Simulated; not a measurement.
# YAu (Pm-3m): from the cell to its phonons

Task: relax YAu (Pm-3m), then find its harmonic phonons.

Program: an electronic-structure code. Level of theory: DFT PBEsol, scalar-relativistic, plane waves, PAW; PAW set soft_1. Results are calculated unless marked as measured.

This is a report of a sequence of runs, with most program output left out.

### 1. The structure

It takes space group Pm-3m (No. 221, cubic). The conventional cell has a = 3.559 Å, b = 3.559 Å, c = 3.559 Å, α = 90.00°, β = 90.00°, γ = 90.00°. Nearest to Y lie 8 Au at 3.08 Å. Nearest to Au lie 8 Y at 3.08 Å. Farther neighbours are not listed.

Coordinates:

```cif
data_structure
_symmetry_space_group_name_H-M 'P 1'
_symmetry_Int_Tables_number 1
_cell_length_a 3.5590
_cell_length_b 3.5590
_cell_length_c 3.5590
_cell_angle_alpha 90.000
_cell_angle_beta 90.000
_cell_angle_gamma 90.000
_cell_volume 45.08
loop_
_atom_site_label
_atom_site_type_symbol
_atom_site_fract_x
_atom_site_fract_y
_atom_site_fract_z
_atom_site_occupancy
Y1 Y 0.50000 0.50000 0.50000 1
Au2 Au 0.00000 0.00000 0.00000 1
```

### 2. Relaxation

Harmonic phonons are second derivatives at a point where the forces vanish, and they are wanted at zero stress, so atoms and cell are relaxed first.

File input.yaml:

```yaml
crystal:
  lattice:
    - [3.559, 0.0, 0.0]
    - [0.0, 3.559, 0.0]
    - [0.0, 0.0, 3.559]
  atoms:
    - { symbol: "Y", position: [0.5, 0.5, 0.5] }
    - { symbol: Au, position: [0.0, 0.0, 0.0] }
kpoints:
  mp_grid: { grid: [12, 12, 12] }
hamiltonian:
  xc: pbesol
  pseudopotentials: { kind: paw, paw: { folder: soft_1 }, xc_functional: pbe }
scf:
  occupations: { method: gaussian, width: 0.1 }
output:
  forces: true
  stress: true
  eigenvalues: true
  write_density: true
  write_potential: true
  elf: true
  volumetric_format: npy
relax:
  adjacent_minimum: "off"
  f_tol: 0.005
  max_steps: 80
  cell: { stress_tol: 0.05 }
```

The run is started by

```console
$ dft run input.yaml --threads 4 --pin off --max-ram 10240MiB --backend cpu --events-out ev --progress --plain --runs-dir out
```

Elapsed: 4.7 s, on 4 threads of Intel Xeon Platinum 8259CL at 2.50GHz (Skylake/Cascade Lake), shared host; peak memory 0.47 GiB; 16 s of CPU time.

Relaxation path:

| step | energy less that of the first step (eV) | largest force component (eV/Å) | pressure (GPa) | volume (Å³) |
| --- | --- | --- | --- | --- |
| 1 | 0.0000 | 0.0000 | -0.78 | 45.08 |
| 2 | 0.0002 | 0.0000 | 0.92 | 44.30 |
| 3 | -0.0009 | 0.0000 | -0.01 | 44.72 |
| 4* | -0.0009 | 0.0000 | -0.01 | 44.72 |

Relaxation steps marked * repeat the geometry before them on a plane-wave basis chosen anew for their cell, so energy and pressure can jump there. Relaxation step 2 was tried and not accepted.

Forces are held to the 48 operations that the run works with; a distortion that breaks them can't arise in this run.

| conventional cell, symmetrised | before | after | change |
| --- | --- | --- | --- |
| a (Å) | 3.559 | 3.549 | -0.3 % |
| b (Å) | 3.559 | 3.549 | -0.3 % |
| c (Å) | 3.559 | 3.549 | -0.3 % |
| volume (Å³/atom) | 22.54 | 22.36 | -0.8 % |

The relaxed structure:

```xyz
2
Lattice="3.5495 0.0000 0.0000 0.0000 3.5495 0.0000 0.0000 0.0000 3.5495" Properties=species:S:1:pos:R:3 pbc="T T T"
Y     1.7747    1.7747    1.7747
Au    0.0000    0.0000    0.0000
```

Numbers from this step:

* pressure: -0.01193 GPa
* volume per atom: 22.36 Å³
* gap on the k-mesh: 0 eV

ELF in the ac plane at fractional y = 0.000, with atoms of Au within 0.2 Å of it. It is the smooth field of the valence electrons, not physical close to the nuclei.

Ten even steps from '0' (0.09) to '9' (0.83), each cell a mean:
```
87543222223457
65543322233455
44433322333344
33333322233333
22333210123332
22222100012222
22222100012222
22332100123322
33333321233333
44333322333334
55433322333445
86543222223457
98643222223568
```
Columns run along a (3.5 Å), rows up along c (3.5 Å). Atoms in or near the plane, at fractional coordinates: Au at (0.00, 0.00).

Valence density in the ac plane at fractional y = 0.000, with atoms of Au within 0.2 Å of it. It is the smooth field of the valence electrons, not physical close to the nuclei.

Values in e/Å³, 13 rows by 14 columns, each cell a mean:
```
12 10  6  2  1  0  0  0  0  0  1  3  6 10
 7  6  3  1  0  0  0  0  0  0  1  2  4  6
 3  2  1  1  0  0  0  0  0  0  0  1  1  2
 1  1  0  0  0  0  0  0  0  0  0  0  0  1
 0  0  0  0  0  0  0  0  0  0  0  0  0  0
 0  0  0  0  0  0  0  0  0  0  0  0  0  0
 0  0  0  0  0  0  0  0  0  0  0  0  0  0
 0  0  0  0  0  0  0  0  0  0  0  0  0  0
 1  0  0  0  0  0  0  0  0  0  0  0  0  1
 2  1  1  0  0  0  0  0  0  0  0  1  1  2
 6  5  3  1  0  0  0  0  0  0  1  1  3  5
11  9  5  2  1  0  0  0  0  0  1  3  6 10
15 12  7  3  1  0  0  0  0  0  1  3  8 12
```
Columns run along a (3.5 Å), rows up along c (3.5 Å). Atoms in or near the plane, at fractional coordinates: Au at (0.00, 0.00).

Electrostatic potential energy in the ac plane at fractional y = 0.000, with atoms of Au within 0.2 Å of it. With pseudopotentials it is smooth inside the atoms' cores, unlike the true potential.

Values in eV, 13 rows by 14 columns, each cell a mean:
```
-35 -34 -29 -13   8  15  18  18  17  14   4 -18 -31 -34
-32 -29 -21  -3  11  16  17  18  17  15   9  -8 -23 -30
-17 -12  -3   8  14  16  17  17  17  16  13   6  -5 -14
  6   8  12  15  16  16  16  16  16  16  16  14  11   8
 15  16  16  16  16  16  16  15  16  16  16  16  16  15
 18  18  18  17  16  16  15  15  15  16  17  17  18  18
 18  18  18  17  16  15  15  15  15  16  17  17  18  18
 17  17  17  17  16  16  15  15  15  16  16  17  17  17
  9  11  13  15  16  16  16  16  16  16  16  15  13  10
 -9  -5   3  11  15  16  17  17  17  16  14   9   1  -6
-29 -26 -16   0  12  16  17  18  17  16  10  -4 -19 -27
-35 -34 -28 -11   8  15  18  18  17  15   5 -16 -30 -34
-35 -35 -31 -16   6  15  18  18  17  14   1 -21 -32 -35
```
Columns run along a (3.5 Å; values clipped at the 3rd and 97th percentile), rows up along c (3.5 Å). Atoms in or near the plane, at fractional coordinates: Au at (0.00, 0.00).

In this step the volume went from 22.54 to 22.36 Å³/atom.

### 3. Relaxing to small forces for the phonons

Phonons need a cell at rest on their own settings, so the relaxation is repeated with tight tolerances on forces and stress, using the mesh and the filling of the phonon run that follows.

input.yaml, the sections that differ from step 2:

```yaml
crystal:
  lattice:
    - [3.5494750015, 0.0, 0.0]
    - [0.0, 3.5494750015, 0.0]
    - [0.0, 0.0, 3.5494750015]
  atoms:
    - { symbol: "Y", position: [0.5, 0.5, 0.5] }
    - { symbol: Au, position: [0.0, 0.0, 0.0] }
scf:
  occupations: { method: methfessel_paxton, width: 0.2 }
output:
  forces: true
  stress: true
  eigenvalues: true
relax:
  adjacent_minimum: "off"
  f_tol: 0.001
  max_steps: 60
  cell: { stress_tol: 0.01 }
# kpoints, hamiltonian: as in step 2
```

The job ended after 4.4 s (4 threads; peak memory 0.47 GiB).

Little changed from the start: no atom moved by 0.005 Å and no cell edge by 0.1 %.

Numbers from this step:

* pressure: 1.24e-4 GPa
* volume per atom: 22.35 Å³

The forces vanish by symmetry and the pressure is 0.000 GPa, within the tolerances set. The cell now holds 22.35 Å³/atom.

### 4. Linear response at the zone centre

The zone centre comes first: it holds the modes that light can see, as far as symmetry allows. No field response is asked, since the mesh shows no gap.

input.yaml, the sections that differ from step 3:

```yaml
crystal:
  lattice:
    - [3.5490849273, 0.0, 0.0]
    - [0.0, 3.5490849273, 0.0]
    - [0.0, 0.0, 3.5490849273]
  atoms:
    - { symbol: "Y", position: [0.5, 0.5, 0.5] }
    - { symbol: Au, position: [0.0, 0.0, 0.0] }
output:
  eigenvalues: true
phonons:
  method: dfpt
# kpoints, hamiltonian, scf: as in step 3
# relax: removed
```

Run time: 11 s. Hardware: 4 threads; peak memory 0.81 GiB; 39 s of CPU time.

Numbers from this step:

* sum-rule residual before enforcement: 5.25e-5 eV/Å²
* point group: m-3m
* highest optical mode at the zone centre (no LO-TO term): 105.0 cm⁻¹
* lowest optical zone-centre mode: 105.0 cm⁻¹

Patterns of degenerate modes are one choice out of their space. Modes at Γ, with each element's share of the kinetic energy:

| mode | frequency (cm⁻¹) | symmetry | Y % | Au % |
| --- | --- | --- | --- | --- |
| 1 | 0.0 | acoustic | 31 | 69 |
| 2 | 0.0 | acoustic | 31 | 69 |
| 3 | 0.0 | acoustic | 31 | 69 |
| 4 | 105.0 | T1u | 69 | 31 |
| 5 | 105.0 | T1u | 69 | 31 |
| 6 | 105.0 | T1u | 69 | 31 |

Displacements in mode 5 (105.0 cm⁻¹), the largest set to 1:
```
Y1   1.00  0.00  0.00
Au2 -0.45  0.00  0.00
```

Before it was imposed, the acoustic sum rule was missed by 5.2e-5 eV/Å². Small misses are needed for a sound result but don't prove that mesh and cutoff are converged. The lowest optical mode is real, 105 cm⁻¹.

### 5. Response at finite wavevector

Stability and thermal properties need the whole zone. Linear response on a 4×4×4 q mesh gives force constants as far as a supercell of that size would.

input.yaml, as its differences from that of step 4:

```diff
@@ -19 +19,8 @@
   method: dfpt
+  qmesh: [4, 4, 4]
+  temperatures: { t_max: 1000, t_step: 50 }
+  qpath:
+    path:
+      - [[0.0, 0.0, 0.0], [0.0, 0.5, 0.0], [0.5, 0.5, 0.0], [0.0, 0.0, 0.0], [0.5, 0.5, 0.5], [0.0, 0.5, 0.0]]
+      - [[0.5, 0.5, 0.5], [0.5, 0.5, 0.0]]
+    npoints: 10
```

The job ended after 5.1 min (4 threads; peak memory 2.1 GiB).

Numbers from this step:

| Quantity | Value |
| --- | --- |
| sum-rule residual before enforcement | 4.83e-5 eV/Å² |
| lowest frequency on the path | 0 cm⁻¹ |
| highest frequency on the path or at a solved wavevector | 182.4 cm⁻¹ |
| mean frequency | 88.6 cm⁻¹ |
| Debye temperature (second moment) | 186 K |
| logarithmic mean frequency | 75.6 cm⁻¹ |
| lowest mode on the q mesh (acoustic modes at Γ apart) | 7.44 cm⁻¹ |
| zero-point energy per atom | 16.48 meV |
| heat capacity at 300 K | 24.47 J/(mol atoms K) |
| vibrational entropy at 300 K | 50.48 J/(mol atoms K) |
| edges of the widest gap between branches, on path and mesh | 68.4, 79.7 cm⁻¹ |

Frequencies (cm⁻¹) solved at each irreducible wavevector; negative means imaginary. Frequencies by wavevector, by row:

| q in reciprocal lattice units | star | mode 1 | mode 2 | mode 3 | mode 4 | mode 5 | mode 6 |
| --- | --- | --- | --- | --- | --- | --- | --- |
| 0 0 0 | 1 | 0 | 0 | 0 | 105 | 105 | 105 |
| 0 0 0.25 | 6 | 40.8 | 40.8 | 61.9 | 103.1 | 103.1 | 147.5 |
| 0 0 -0.5 | 3 | 56.6 | 56.6 | 68.4 | 97.3 | 97.3 | 182.4 |
| 0 0.25 0.25 | 12 | 38 | 45.8 | 63.8 | 95 | 129.4 | 146.6 |
| 0 0.25 -0.5 | 12 | 40.7 | 49.2 | 49.8 | 88.8 | 133.8 | 170.5 |
| 0 -0.5 -0.5 | 3 | 7.4 | 7.4 | 39.7 | 79.7 | 156.6 | 156.6 |
| 0.25 0.25 0.25 | 8 | 49.3 | 49.3 | 52.3 | 129.7 | 129.7 | 138.5 |
| 0.25 0.25 -0.5 | 12 | 32.7 | 42 | 57.4 | 128.8 | 129.9 | 162.3 |
| 0.25 -0.5 -0.5 | 6 | 34.6 | 34.6 | 49.9 | 120.8 | 159.2 | 159.2 |
| -0.5 -0.5 -0.5 | 1 | 45.2 | 45.2 | 45.2 | 159.6 | 159.6 | 159.6 |

Interpolated from a 4×4×4 q mesh. Phonon branches along the path, in cm⁻¹:

| point | branch 1 | branch 2 | branch 3 | branch 4 | branch 5 | branch 6 |
| --- | --- | --- | --- | --- | --- | --- |
| Γ | 0 | 0 | 0 | 105 | 105 | 105 |
| halfway | 41 | 41 | 62 | 103 | 103 | 148 |
| X | 57 | 57 | 68 | 97 | 97 | 182 |
| halfway | 41 | 49 | 50 | 89 | 134 | 170 |
| M | 7 | 7 | 40 | 80 | 157 | 157 |
| halfway | 38 | 46 | 64 | 95 | 129 | 147 |
| Γ | 0 | 0 | 0 | 105 | 105 | 105 |
| halfway | 49 | 49 | 52 | 130 | 130 | 138 |
| R | 45 | 45 | 45 | 160 | 160 | 160 |
| halfway | 33 | 42 | 57 | 129 | 130 | 162 |
| X | 57 | 57 | 68 | 97 | 97 | 182 |
| jump to R | 45 | 45 | 45 | 160 | 160 | 160 |
| halfway | 35 | 35 | 50 | 121 | 159 | 159 |
| M | 7 | 7 | 40 | 80 | 157 | 157 |

Tetrahedra on a 20×20×20 mesh, mean over bins of 2 cm-1. Interpolated from a 4×4×4 q mesh. The phonon density of states by wavenumber; read off at these points:

| wavenumber (cm⁻¹) | phonon density of states (1/cm⁻¹/cell) |
| --- | --- |
| 1.0 | 0 |
| 7.0 | 1.1e-4 |
| 13.0 | 0.00216 |
| 19.0 | 0.00631 |
| 27.0 | 0.0188 |
| 33.0 | 0.0501 |
| 39.0 | 0.101 |
| 41.0 | 0.121 |
| 45.0 | 0.0940 |
| 51.0 | 0.116 |
| 53.0 | 0.117 |
| 57.0 | 0.0669 |
| 63.0 | 0.0506 |
| 71.0 | 0 |
| 77.0 | 0 |
| 83.0 | 0.00634 |
| 89.0 | 0.0137 |
| 95.0 | 0.0238 |
| 101.0 | 0.0421 |
| 105.0 | 0.0555 |
| 107.0 | 0.0444 |
| 113.0 | 0.0330 |
| 121.0 | 0.0296 |
| 127.0 | 0.0278 |
| 133.0 | 0.0282 |
| 139.0 | 0.0311 |
| 145.0 | 0.0325 |
| 151.0 | 0.0376 |
| 157.0 | 0.0700 |
| 159.0 | 0.0991 |
| 165.0 | 0.0228 |
| 171.0 | 0.0139 |
| 177.0 | 0.0082 |
| 183.0 | 6.0e-5 |

The partial phonon density of states has structure finer than the step of the table below, so its rows give means over 5 cm⁻¹, whole bins alone (the curve runs from -10 to 197 cm⁻¹). Peaks (cm⁻¹: height): Au 51.2: 0.107; Y 40.8: 0.00884, 103.4: 0.0412, 122.9: 0.0387, 134.6: 0.0436, 145.1: 0.0457, 158.1: 0.0692.

Phonopy on the run's constants, 15x15x15 mesh, Gaussian sigma 2.0 cm-1. Interpolated from a 4×4×4 q mesh. Partial phonon density of states against wavenumber; means over each step; values in 1/cm⁻¹/cell:

| wavenumber (cm⁻¹) | Au | Y |
| --- | --- | --- |
| -5 | 1.6e-5 | 5.3e-6 |
| 0 | 9.2e-5 | 4.1e-5 |
| 5 | 6.3e-5 | 1.2e-5 |
| 10 | 0.00108 | 1.6e-4 |
| 15 | 0.00352 | 4.6e-4 |
| 20 | 0.00648 | 8.3e-4 |
| 25 | 0.0137 | 0.00173 |
| 30 | 0.0297 | 0.00329 |
| 35 | 0.0605 | 0.00640 |
| 40 | 0.0928 | 0.00863 |
| 45 | 0.0960 | 0.00691 |
| 50 | 0.103 | 0.00463 |
| 55 | 0.0849 | 0.00249 |
| 60 | 0.0428 | 0.00105 |
| 65 | 0.0260 | 4.6e-4 |
| 70 | 0.00293 | 4.3e-5 |
| 75 | 2.3e-5 | 1.2e-4 |
| 80 | 5.2e-6 | 0.00266 |
| 85 | 1.0e-4 | 0.00947 |
| 90 | 4.6e-4 | 0.0148 |
| 95 | 0.00139 | 0.0247 |
| 100 | 0.00379 | 0.0364 |
| 105 | 0.00641 | 0.0382 |
| 110 | 0.00490 | 0.0355 |
| 115 | 0.00326 | 0.0266 |
| 120 | 0.00275 | 0.0281 |
| 125 | 0.00270 | 0.0276 |
| 130 | 0.00118 | 0.0217 |
| 135 | 0.00246 | 0.0364 |
| 140 | 8.0e-4 | 0.0179 |
| 145 | 0.00164 | 0.0401 |
| 150 | 0.00112 | 0.0334 |
| 155 | 0.00171 | 0.0557 |
| 160 | 0.00157 | 0.0573 |
| 165 | 5.6e-4 | 0.0253 |
| 170 | 2.2e-4 | 0.0147 |
| 175 | 9.0e-5 | 0.0105 |
| 180 | 2.2e-5 | 0.00485 |
| 185 | 4.0e-7 | 6.3e-4 |
| 190 | 0 | 1.8e-6 |

Second derivatives of the energy by pair, one row for each kind of neighbour of each atom listed. Each entry sums the pair over the periodic images of the supercell that the q mesh stands for, and in a polar crystal it holds the long-range dipole part too. Force constants by pair, by row:

| atom | neighbour | distance (Å) | third of the trace (eV/Å²) | along the pair's line (eV/Å²) |
| --- | --- | --- | --- | --- |
| Y1 | itself | 0 | 5.608 | – |
| Y1 | Au | 3.074 | -0.2866 | -0.995 |
| Y1 | Y | 3.549 | -0.3543 | -1.473 |
| Y1 | Y | 5.019 | -0.0185 | -0.1482 |
| Y1 | Au | 5.885 | -0.014 | -0.0165 |
| Y1 | Y | 6.147 | -0.0905 | -0.2615 |
| Y1 | Y | 7.098 | 0.0262 | 0.0451 |
| Au2 | itself | 0 | 2.172 | – |
| Au2 | Y | 3.074 | -0.2866 | -0.995 |
| Au2 | Au | 3.549 | 0.1533 | 0.0735 |
| Au2 | Au | 5.019 | 0.0044 | -0.0082 |
| Au2 | Y | 5.885 | -0.014 | -0.0165 |
| Au2 | Au | 6.147 | -0.0567 | -0.1418 |
| Au2 | Au | 7.098 | -0.0711 | -0.1876 |

Harmonic thermodynamic functions per atom, from the density of states. Interpolated from a 4×4×4 q mesh. Thermodynamic functions, by row:

| T (K) | F_vib (meV/atom) | S (J/mol-atom/K) | C_V (J/mol-atom/K) |
| --- | --- | --- | --- |
| 0 | 16.48 | 0 | 0 |
| 50 | 14.09 | 11.97 | 15.2 |
| 100 | 4.36 | 24.82 | 21.31 |
| 200 | -30.35 | 40.65 | 23.91 |
| 300 | -77.9 | 50.48 | 24.47 |
| 400 | -134.1 | 57.55 | 24.67 |
| 500 | -196.7 | 63.06 | 24.77 |
| 600 | -264.4 | 67.58 | 24.82 |
| 700 | -336.5 | 71.41 | 24.85 |
| 800 | -412.3 | 74.73 | 24.87 |
| 900 | -491.3 | 77.67 | 24.89 |
| 1000 | -573.2 | 80.29 | 24.9 |

Harmonic mean-square displacement, third of the trace. Interpolated from a 4×4×4 q mesh. Mean square displacements, by row:

| T (K) | Y1 U_eq (Å²) | Au2 U_eq (Å²) |
| --- | --- | --- |
| 0 | 0.00171 | 0.00191 |
| 100 | 0.00327 | 0.00687 |
| 300 | 0.00868 | 0.02008 |
| 600 | 0.01713 | 0.04006 |

Symmetry leaves 10 wavevectors to solve. The lowest mode among them, the acoustic zeros apart, lies at q = (0, -0.5, -0.5) and is real, 7.4 cm⁻¹.

### 6. Summary of results

| Quantity | Value |
| --- | --- |
| space group after relaxation (within 0.01 Å) | Pm-3m |
| volume per atom | 22.4 Å³ |
| electronic character | no gap on this mesh |
| highest optical mode at the zone centre (no LO-TO term) | 105 cm⁻¹ |
| lowest optical zone-centre mode | 105 cm⁻¹ |
| lowest mode on the q mesh (acoustic modes at Γ apart) | 7.4 cm⁻¹ |
| highest frequency on the path or at a solved wavevector | 182 cm⁻¹ |
| zero-point energy per atom | 16.5 meV |
| heat capacity at 300 K | 24.5 J/(mol atoms K) |
| vibrational entropy at 300 K | 50.5 J/(mol atoms K) |
| Debye temperature (second moment) | 186 K |
| imaginary modes on the 4×4×4 q mesh | none |

**Reading.** The structure is a minimum as far as tested: no mode is imaginary at the 10 irreducible wavevectors of the 4×4×4 mesh, and the softest away from the acoustic zeros lies at 7 cm⁻¹. The optical modes at Γ form one degenerate level at 105 cm⁻¹. The highest mode in this list at Γ, 105.0 cm⁻¹, has its largest share on Y (69 % of the kinetic energy). On the path and the mesh, the widest gap between branches runs from 68 to 80 cm⁻¹. With no gap, or one that is small against the smearing, the frequencies hang on the k mesh and the smearing, most of all near Kohn anomalies. Spin-orbit coupling is left out, which can matter for the heavy elements here. The PAW files were made for PBE and serve the other functionals too. These are harmonic frequencies at zero temperature: anharmonic shifts, linewidths and thermal expansion are left out.

[Logs are printed without paths, hosts, clocks, repeated set-up lines and the standing remarks that a program may print on its own settings, such as how far it seeks lower states.]

[Hosts, paths, dates, database ids (printed as entryN), source tags and the programs' standing remarks are cut or masked in the printed files.]
